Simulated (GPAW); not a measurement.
# SrVS3 (model structure): what the settings do to the optical spectrum

Settings are changed, step by step, from a base run on SrVS3 (model structure). The structure is a model built here, which may or may not match a known phase. It was built so: All O replaced by S in the Pm-3m structure of SrVO3. The cell given below was relaxed beforehand with the unnamed code.

Program: GPAW 26.7.0. Level of theory: DFT, PBE, plane-wave PAW (GPAW data sets), scalar-relativistic, RPA, optical limit. Results are calculated unless marked as measured.

### 1. Starting point

Symmetry: Pm-3m, No. 221, cubic system. The conventional cell has a = 4.686 Å, b = 4.686 Å, c = 4.686 Å, α = 90.00°, β = 90.00°, γ = 90.00°. Nearest to Sr lie 12 S at 3.31 Å. Nearest to V lie 6 S at 2.34 Å. S has 2 V at 2.34 Å and 4 Sr at 3.31 Å nearest. All O replaced by S in the Pm-3m structure of SrVO3. Farther neighbours and most contacts between anions are not listed.

Coordinates:

```cif
data_structure
_symmetry_space_group_name_H-M 'Pm-3m'
_symmetry_Int_Tables_number 221
_cell_length_a 4.6864
_cell_length_b 4.6864
_cell_length_c 4.6864
_cell_angle_alpha 90.000
_cell_angle_beta 90.000
_cell_angle_gamma 90.000
_cell_volume 102.92
loop_
_atom_site_label
_atom_site_type_symbol
_atom_site_symmetry_multiplicity
_atom_site_Wyckoff_symbol
_atom_site_fract_x
_atom_site_fract_y
_atom_site_fract_z
_atom_site_occupancy
Sr1 Sr 1 b 0.50000 0.50000 0.50000 1
V1 V 1 a 0.00000 0.00000 0.00000 1
S1 S 3 d 0.00000 0.00000 0.50000 1
```

### 2. Ground state

First the ground state: is it a metal or has it a gap?

This step: DFT, PBE, plane-wave PAW (GPAW data sets), scalar-relativistic, ground state (GPAW 26.7.0).

gs.py

```python
from ase import Atoms
from ase.dft.bandgap import bandgap
from gpaw import GPAW, PW, FermiDirac

atoms = Atoms(['Sr', 'V', 'S', 'S', 'S'],
              cell=[[4.68639046, 0.00000000, 0.00000000],
                    [0.00000000, 4.68639046, 0.00000000],
                    [0.00000000, 0.00000000, 4.68639046]],
              scaled_positions=[[0.50000000, 0.50000000, 0.50000000],
                                [0.00000000, 0.00000000, 1.00000000],
                                [1.00000000, 1.00000000, 0.50000000],
                                [1.00000000, 0.50000000, 0.00000000],
                                [0.50000000, 0.00000000, 0.00000000]],
              pbc=[True, True, True])
atoms.set_initial_magnetic_moments([0.0, 2.0, 0.0, 0.0, 0.0])
atoms.calc = GPAW(mode=PW(400), xc='PBE', kpts={'size': (5, 5, 5), 'gamma': True},
                  occupations=FermiDirac(0.05), maxiter=150, txt='gs.txt')
print('energy (eV)', atoms.get_potential_energy())
print('Fermi level (eV)', atoms.calc.get_fermi_level())
print('valence electrons', atoms.calc.get_number_of_electrons())
print('gap (eV)', bandgap(atoms.calc, output=None)[0])
print('direct gap (eV)', bandgap(atoms.calc, direct=True, output=None)[0])
print('moments', atoms.get_magnetic_moments().round(3).tolist())
atoms.calc.write('gs.gpw')
```

Command:

```bash
> OMP_NUM_THREADS=1 python gs.py
```

Numbers of over 12 decimals in the logs are rounded to 6 here.

Output:

```text
__  _  _
 | _ |_)|_||  |
 |__||  | ||/\| - 26.7.0

Versions:
  Python: 3.12.14
  ASE:    3.29.0
  Numpy:  2.5.5
  Scipy:  1.18.1
  Libxc:  7.0.0

Input parameters:
  mode=PW(ecut=400.0),
  kpts=MonkhorstPack(size=(5, 5, 5), gamma=True),
  maxiter=150,
  occupations=Occupations(name='fermi-dirac', width=0.05, fixmagmom=False),
  xc=XC(name='PBE')

Diagonalizing LCAO Hamiltonian
Converting LCAO to pw mode
[...]
|         16 |         5.023 |     1.000 |         5.017 |     1.000 |
[...]
|         28 |        10.634 |     0.000 |        10.715 |     0.000 |
|         29 |        10.634 |     0.000 |        10.715 |     0.000 |

No gap
No difference between direct/indirect transitions

--- standard output ---
energy (eV) -28.272758
Fermi level (eV) 6.447275
valence electrons 41.0
gap (eV) 0.0
direct gap (eV) 0.0
moments [0.002, 0.723, -0.01, -0.01, -0.01]
[key lines of the parts left out:]
Converged in 13 steps
Free energy:     -28.283871
dipole moment: (-41.421205, -41.421205, -41.421205)  # |e|*Ang
```

Wall time 20 s (1 thread of Intel Xeon 6975P-C (Granite Rapids), shared host); peak memory 0.18 GiB.

Read-outs, printed or worked out from the files:

* energy: -28.27 eV
* Fermi energy: 6.447 eV
* electrons: 41
* site moments: 0.002, 0.723, -0.01, -0.01, -0.01 μB

There are states at the Fermi level within the smearing, so the occupations stay smeared and the carriers get a Drude term.

### 3. Bands for the response

The response needs many more empty bands than the density does.

This step: DFT, PBE, plane-wave PAW (GPAW data sets), scalar-relativistic, bands at fixed density (GPAW 26.7.0).

nscf.py

```python
from ase.dft.bandgap import bandgap
from gpaw import GPAW, FermiDirac

calc = GPAW('gs.gpw').fixed_density(kpts={'size': (8, 8, 8), 'gamma': True}, nbands=56, convergence={'bands': 50},
                                    occupations=FermiDirac(0.05), txt='nscf.txt')
print('gap (eV)', bandgap(calc, output=None)[0])
print('direct gap (eV)', bandgap(calc, direct=True, output=None)[0])
calc.write('full.gpw', mode='all')
```

Command:

```bash
> OMP_NUM_THREADS=1 python nscf.py
```

Output:

```text
Diagonalizing LCAO Hamiltonian
Converting LCAO to pw mode
convergence criteria:
- Maximum integral of absolute [eigenst]ate change: 4e-08 eV^2 / valence electron
maximum number of iterations: 150

SCF iterations
|iter     |      energy | eigst |  dens |  magmom |
|iter:   1||             | +3.07 |       |  +0.7871|
|iter:   2||             | +2.00 |       |  +0.7871|
|iter:   3||             | +1.16 |       |  +0.7871|
[...]
|iter:  13||             | -6.91 |       |  +0.7871|
|iter:  14||             | -7.38 |       |  +0.7871|
|iter:  15||             | -7.83c|       |  +0.7871|
SCF steps: 15
  __  _  _
 | _ |_)|_||  |
 |__||  | ||/\| - 26.7.0

Versions:
  Python: 3.12.14
  ASE:    3.29.0
  Numpy:  2.5.5
  Scipy:  1.18.1
  Libxc:  7.0.0

Input parameters:
  mode=PW(ecut=400.0),
  convergence={'bands': 50},
  gpts=array([24, 24, 24]),
  kpts=MonkhorstPack(size=(8, 8, 8), gamma=True),
  maxiter=150,
  nbands=56,
  occupations=Occupations(name='fermi-dirac', width=0.05, fixmagmom=False),
  parallel={},
  xc=XC(name='PBE')

--- standard output ---
gap (eV) 0.0
direct gap (eV) 0.0
```

It took 1.7 min on 1 thread; peak memory 0.3 GiB.

### 4. Dielectric function, RPA

Transitions between filled and empty bands, summed over the zone, give the optical response, so mesh, band count and broadening shape it.

The induced potential is part of this response.

This step: DFT, PBE, plane-wave PAW (GPAW data sets), scalar-relativistic, RPA, optical limit (GPAW 26.7.0).

df.py

```python
from gpaw.response.df import DielectricFunction

df = DielectricFunction('full.gpw', frequencies={'type': 'nonlinear', 'domega0': 0.03, 'omega2': 8},
                        ecut=50,
                        eta=0.1,
                        nbands=50,
                        rate=0.1,
                        txt='df.txt')
for direction in ['x']:
    df.get_dielectric_function(xc='RPA', direction=direction, filename=f'df_{direction}.csv')
```

Command:

```bash
> OMP_NUM_THREADS=1 python df.py
```

Output:

```text
Using integrator: PointIntegrator
NonLinearFrequencyDescriptor(from 0.000 to 84.484 eV, 525 points)
Nonperiodic BCs:  [False False False]
Using integrator: PointIntegrator
NonLinearFrequencyDescriptor(from 0.000 to 84.484 eV, 525 points)
Nonperiodic BCs:  [False False False]
Using integrator: PointIntegrator

Calculating chi0 body with:
    Ground state adapter containing:
    Number of spins: 2
    Number of kpoints: 512
    Number of irreducible kpoints: 35
    Number of completely occupied states: 17
    Number of partially occupied states: 25

[...]
Integral kind: spectral function wings

Calculating drude chi0 with:
    Number of frequency points:525
    Plasma frequency decay rate: 0.1 eV

    Ground state adapter containing:
    Number of spins: 2
    Number of kpoints: 512
    Number of irreducible kpoints: 35
    Number of completely occupied states: 17
    Number of partially occupied states: 25

Symmetries of q_c:
    Direct symmetries (Uq -> q): 48
    Indirect symmetries (TUq -> q): 0
In total 48 allowed symmetries.

35 groups of equivalent kpoints. 93.1640625% reduction.

Integral kind: intraband
Plasma frequency:
[[3.64+0.j 0.  +0.j 0.  +0.j]
 [0.  +0.j 3.64+0.j 0.  +0.j]
 [0.  +0.j 0.  +0.j 3.64+0.j]]
```

The job ended after 26 s (1 thread; peak memory 0.44 GiB).

Sum at mesh points, not converged in k. Table of Im ε, E ∥ x by photon energy; read off at these points:

photon energy (eV), Im ε, E ∥ x and a bar:
```
     0.50       34.9 ##############################
     1.00       19.9 #################
     1.18       21.1 ##################
     1.50       15.9 #############
     2.00       10.9 #########
     2.50        3.8 ###
     3.00        4.1 ###
     3.50        3.3 ##
     4.00        3.1 ##
     4.50        4.8 ###
     4.89        7.1 #####
     5.00        6.8 #####
     5.50        5.9 ####
     6.00        4.2 ###
     6.50        3.7 ###
     7.00        3.0 ##
     7.50        2.5 #
     8.00        3.8 ###
     8.50        3.3 ##
     9.00        3.3 ##
     9.50        3.3 ##
    10.00        2.7 ##
    10.50        2.2 #
    11.00        2.4 #
    11.50        1.8 #
    12.00        1.7 #
    12.50        1.2 
    13.00        1.3 
    13.50        1.2 
    14.00        1.2 
    14.50        1.1 
    15.00        1.1 
    15.50        1.2 
    16.00        1.1 
    16.50        1.0 
    17.00        0.9 
    17.50        1.1 
    18.00        0.9
```

The Im ε, E ∥ x has a distinct peak at 4.89 eV. 

### 5. Carrier damping, 0.01 eV

The Drude term's damping is changed.

Changes to df.py since step 4:

```diff
@@ -6,3 +6,3 @@
                         nbands=50,
-                        rate=0.1,
+                        rate=0.01,
                         txt='df.txt')
```

Command:

```bash
> OMP_NUM_THREADS=1 python df.py
```

Output:

```text
Using integrator: PointIntegrator
NonLinearFrequencyDescriptor(from 0.000 to 84.484 eV, 525 points)
Nonperiodic BCs:  [False False False]
Using integrator: PointIntegrator
NonLinearFrequencyDescriptor(from 0.000 to 84.484 eV, 525 points)
Nonperiodic BCs:  [False False False]
Using integrator: PointIntegrator

Calculating chi0 body with:
    Ground state adapter containing:
    Number of spins: 2
    Number of kpoints: 512
    Number of irreducible kpoints: 35
    Number of completely occupied states: 17
    Number of partially occupied states: 25

[...]
Integral kind: spectral function wings

Calculating drude chi0 with:
    Number of frequency points:525
    Plasma frequency decay rate: 0.01 eV

    Ground state adapter containing:
    Number of spins: 2
    Number of kpoints: 512
    Number of irreducible kpoints: 35
    Number of completely occupied states: 17
    Number of partially occupied states: 25

Symmetries of q_c:
    Direct symmetries (Uq -> q): 48
    Indirect symmetries (TUq -> q): 0
In total 48 allowed symmetries.

35 groups of equivalent kpoints. 93.1640625% reduction.

Integral kind: intraband
Plasma frequency:
[[3.64+0.j 0.  +0.j 0.  +0.j]
 [0.  -0.j 3.64+0.j 0.  +0.j]
 [0.  +0.j 0.  +0.j 3.64+0.j]]
```

Run time: 27 s. Hardware: 1 thread; peak memory 0.45 GiB.

The Im ε has structure finer than the step of the table below, so its rows give means over 0.5 eV, whole bins alone (the curve runs from 0.305 to 18.3 eV). Peaks (eV: height): base run 4.89: 7.08; carrier damping, 0.01 eV 0.65: 22.3, 1.21: 19.8, 4.89: 7.06.

The runs together. The Im ε by photon energy; means over each step:

```tsv
photon energy (eV)	base run	carrier damping, 0.01 eV
1.0	20.3	17.7
1.5	15.8	15.1
2.0	9.85	9.55
2.5	4.60	4.45
3.0	4.05	3.96
3.5	3.26	3.21
4.0	3.29	3.25
4.5	4.99	4.97
5.0	6.64	6.62
5.5	5.66	5.65
6.0	4.49	4.48
6.5	3.78	3.77
7.0	3.04	3.03
7.5	2.49	2.49
8.0	3.39	3.39
8.5	3.32	3.32
9.0	3.31	3.31
9.5	3.14	3.13
10.0	2.68	2.68
10.5	2.28	2.28
11.0	2.23	2.23
11.5	1.89	1.88
12.0	1.72	1.72
12.5	1.29	1.29
13.0	1.26	1.26
13.5	1.22	1.22
14.0	1.18	1.18
14.5	1.08	1.08
15.0	1.06	1.05
15.5	1.18	1.18
16.0	1.12	1.12
16.5	0.978	0.978
17.0	0.911	0.911
17.5	1.09	1.09
18.0	0.974	0.974
```

### 6. Tetrahedron sum

Tetrahedron integration interpolates energies linearly between mesh points.

Changes to df.py since step 5:

```diff
@@ -6,3 +6,4 @@
                         nbands=50,
-                        rate=0.01,
+                        integrationmode='tetrahedron integration',
+                        rate=0.1,
                         txt='df.txt')
```

Command:

```bash
> OMP_NUM_THREADS=1 python df.py
```

Output:

```text
Using integrator: TetrahedronIntegrator
NonLinearFrequencyDescriptor(from 0.000 to 84.484 eV, 525 points)
Nonperiodic BCs:  [False False False]
Using integrator: TetrahedronIntegrator
NonLinearFrequencyDescriptor(from 0.000 to 84.484 eV, 525 points)
Nonperiodic BCs:  [False False False]
Using integrator: TetrahedronIntegrator

Calculating chi0 body with:
    Ground state adapter containing:
    Number of spins: 2
    Number of kpoints: 512
    Number of irreducible kpoints: 35
    Number of completely occupied states: 17
    Number of partially occupied states: 25

[...]
In total 48 allowed symmetries.

35 groups of equivalent kpoints. 93.1640625% reduction.

Calculating drude chi0 with:
    Number of frequency points:525
    Plasma frequency decay rate: 0.1 eV

    Ground state adapter containing:
    Number of spins: 2
    Number of kpoints: 512
    Number of irreducible kpoints: 35
    Number of completely occupied states: 17
    Number of partially occupied states: 25

Symmetries of q_c:
    Direct symmetries (Uq -> q): 48
    Indirect symmetries (TUq -> q): 0
In total 48 allowed symmetries.

35 groups of equivalent kpoints. 93.1640625% reduction.

Plasma frequency:
[[2.63+0.j 0.  +0.j 0.  +0.j]
 [0.  +0.j 2.63+0.j 0.  +0.j]
 [0.  +0.j 0.  +0.j 2.63+0.j]]
```

Run time: 33 s. Hardware: 1 thread; peak memory 0.45 GiB.

The tetrahedron sum gives smoother curves; where it departs from the point sum, at least one of the two isn't converged on this mesh.

The runs together. Table of Im ε by photon energy; read off at these points:

```tsv
photon energy (eV)	base run	tetrahedron sum
0.50	34.9	30.8
1.00	19.9	21.5
1.18	21.1	20.2
1.50	15.9	17.8
2.00	10.9	10.2
2.50	3.77	5.52
3.00	4.08	3.98
3.50	3.28	3.10
4.00	3.11	3.45
4.50	4.81	4.49
4.89	7.07	6.38
5.00	6.80	6.54
5.50	5.85	6.06
6.00	4.18	4.73
6.50	3.73	4.03
7.00	3.04	3.01
7.50	2.48	2.66
8.00	3.82	3.31
8.50	3.32	3.56
9.00	3.34	3.25
9.50	3.25	3.08
10.00	2.71	2.70
10.50	2.19	2.38
11.00	2.36	2.23
11.50	1.83	1.91
12.00	1.72	1.63
12.50	1.24	1.38
13.00	1.26	1.25
13.50	1.19	1.19
14.00	1.18	1.19
14.50	1.09	1.11
15.00	1.08	1.05
15.50	1.20	1.20
16.00	1.14	1.18
16.50	0.997	0.952
17.00	0.891	0.933
17.50	1.08	1.08
18.00	0.943	0.973
```

### 7. Coarser mesh, 4×4×4

A change of the response mesh tests the sum over the zone.

This step: DFT, PBE, plane-wave PAW (GPAW data sets), scalar-relativistic, bands at fixed density (GPAW 26.7.0).

Changes to nscf.py since step 3:

```diff
@@ -3,3 +3,3 @@
 
-calc = GPAW('gs.gpw').fixed_density(kpts={'size': (8, 8, 8), 'gamma': True}, nbands=56, convergence={'bands': 50},
+calc = GPAW('gs.gpw').fixed_density(kpts={'size': (4, 4, 4), 'gamma': True}, nbands=56, convergence={'bands': 50},
                                     occupations=FermiDirac(0.05), txt='nscf.txt')
```

Command:

```bash
> OMP_NUM_THREADS=1 python nscf.py
```

Output:

```text
Diagonalizing LCAO Hamiltonian
Converting LCAO to pw mode
convergence criteria:
- Maximum integral of absolute [eigenst]ate change: 4e-08 eV^2 / valence electron
maximum number of iterations: 150

SCF iterations
|iter     |      energy | eigst |  dens |  magmom |
|iter:   1||             | +3.08 |       |  +0.7871|
|iter:   2||             | +2.01 |       |  +0.7871|
|iter:   3||             | +1.18 |       |  +0.7871|
[...]
|iter:  13||             | -6.53 |       |  +0.7871|
|iter:  14||             | -7.08 |       |  +0.7871|
|iter:  15||             | -7.58c|       |  +0.7871|
SCF steps: 15
  __  _  _
 | _ |_)|_||  |
 |__||  | ||/\| - 26.7.0

Versions:
  Python: 3.12.14
  ASE:    3.29.0
  Numpy:  2.5.5
  Scipy:  1.18.1
  Libxc:  7.0.0

Input parameters:
  mode=PW(ecut=400.0),
  convergence={'bands': 50},
  gpts=array([24, 24, 24]),
  kpts=MonkhorstPack(size=(4, 4, 4), gamma=True),
  maxiter=150,
  nbands=56,
  occupations=Occupations(name='fermi-dirac', width=0.05, fixmagmom=False),
  parallel={},
  xc=XC(name='PBE')

--- standard output ---
gap (eV) 0.0
direct gap (eV) 0.0
```

Wall time 30 s (1 thread); peak memory 0.21 GiB.

### 8. Dielectric function on the coarser mesh, 4×4×4

The spectrum is a sum over the zone, so the mesh is the first thing to converge.

This step: DFT, PBE, plane-wave PAW (GPAW data sets), scalar-relativistic, RPA, optical limit (GPAW 26.7.0).

Changes to df.py since step 6:

```diff
@@ -6,3 +6,2 @@
                         nbands=50,
-                        integrationmode='tetrahedron integration',
                         rate=0.1,
```

Command:

```bash
> OMP_NUM_THREADS=1 python df.py
```

Output:

```text
Using integrator: PointIntegrator
NonLinearFrequencyDescriptor(from 0.000 to 83.625 eV, 524 points)
Nonperiodic BCs:  [False False False]
Using integrator: PointIntegrator
NonLinearFrequencyDescriptor(from 0.000 to 83.625 eV, 524 points)
Nonperiodic BCs:  [False False False]
Using integrator: PointIntegrator

Calculating chi0 body with:
    Ground state adapter containing:
    Number of spins: 2
    Number of kpoints: 64
    Number of irreducible kpoints: 10
    Number of completely occupied states: 17
    Number of partially occupied states: 25

[...]
Integral kind: spectral function wings

Calculating drude chi0 with:
    Number of frequency points:524
    Plasma frequency decay rate: 0.1 eV

    Ground state adapter containing:
    Number of spins: 2
    Number of kpoints: 64
    Number of irreducible kpoints: 10
    Number of completely occupied states: 17
    Number of partially occupied states: 25

Symmetries of q_c:
    Direct symmetries (Uq -> q): 48
    Indirect symmetries (TUq -> q): 0
In total 48 allowed symmetries.

10 groups of equivalent kpoints. 84.375% reduction.

Integral kind: intraband
Plasma frequency:
[[2.56-0.j 0.  -0.j 0.  +0.j]
 [0.  +0.j 2.56-0.j 0.  +0.j]
 [0.  +0.j 0.  +0.j 2.56-0.j]]
```

Elapsed: 9.6 s, on 1 thread; peak memory 0.44 GiB.

The sum runs over mesh points 0.34 Å⁻¹ apart with no interpolation, so peaks are partly noise of the mesh, and the Drude plasma energy, a sum over the Fermi surface, isn't converged.

The Im ε has structure finer than the step of the table below, so its rows give means over 0.5 eV, whole bins alone (the curve runs from 0.305 to 18.3 eV). Peaks (eV: height): base run 4.89: 7.08; dielectric function on the coarser mesh, 4×4×4 1.14: 29.3, 1.59: 20.3, 2.82: 9.70, 4.61: 6.78.

The runs together. Table of Im ε by photon energy; means over each step:

```tsv
photon energy (eV)	base run	dielectric function on the coarser mesh, 4×4×4
1.0	20.3	25.9
1.5	15.8	17.9
2.0	9.85	8.75
2.5	4.60	5.12
3.0	4.05	7.72
3.5	3.26	3.09
4.0	3.29	3.12
4.5	4.99	5.98
5.0	6.64	5.75
5.5	5.66	3.88
6.0	4.49	4.95
6.5	3.78	3.85
7.0	3.04	2.88
7.5	2.49	2.83
8.0	3.39	2.95
8.5	3.32	3.32
9.0	3.31	2.29
9.5	3.14	3.04
10.0	2.68	3.17
10.5	2.28	2.32
11.0	2.23	2.42
11.5	1.89	1.46
12.0	1.72	1.78
12.5	1.29	1.20
13.0	1.26	1.36
13.5	1.22	1.06
14.0	1.18	1.02
14.5	1.08	1.15
15.0	1.06	1.25
15.5	1.18	1.12
16.0	1.12	0.989
16.5	0.978	1.09
17.0	0.911	0.917
17.5	1.09	1.05
18.0	0.974	0.804
```

### 9. Results

What this shows: The carriers' damping of 0.1 eV is typed, not computed; it shapes the response at the lowest energies. The magnetic state comes from one start and need not be the lowest. The curves end at 18 eV, about where the summed bands run out. In this version of GPAW the matrix elements of the optical limit are incomplete, which can lower ε − 1 by up to a tenth where first-row anions or d states rule, and shift it by more in d metals. GPAW's carrier term has the form −ωp²/(ω + i·rate)², which damps like twice the rate and fails at low energy, so the curves leave the lowest energies out. In the base run the sum runs over mesh points 0.17 Å⁻¹ apart with no interpolation, so peaks are partly noise of the mesh, and the Drude plasma energy, a sum over the Fermi surface, isn't converged.

[Machine, clock and banner lines and Python warnings are left out of the logs.]

[Logs are printed without paths, hosts, clocks, repeated set-up lines and the standing remarks that a program may print on its own settings, such as how far it seeks lower states.]

[Hosts, paths, dates, database ids (printed as entryN), source tags and the programs' standing remarks are cut or masked in the printed files.]
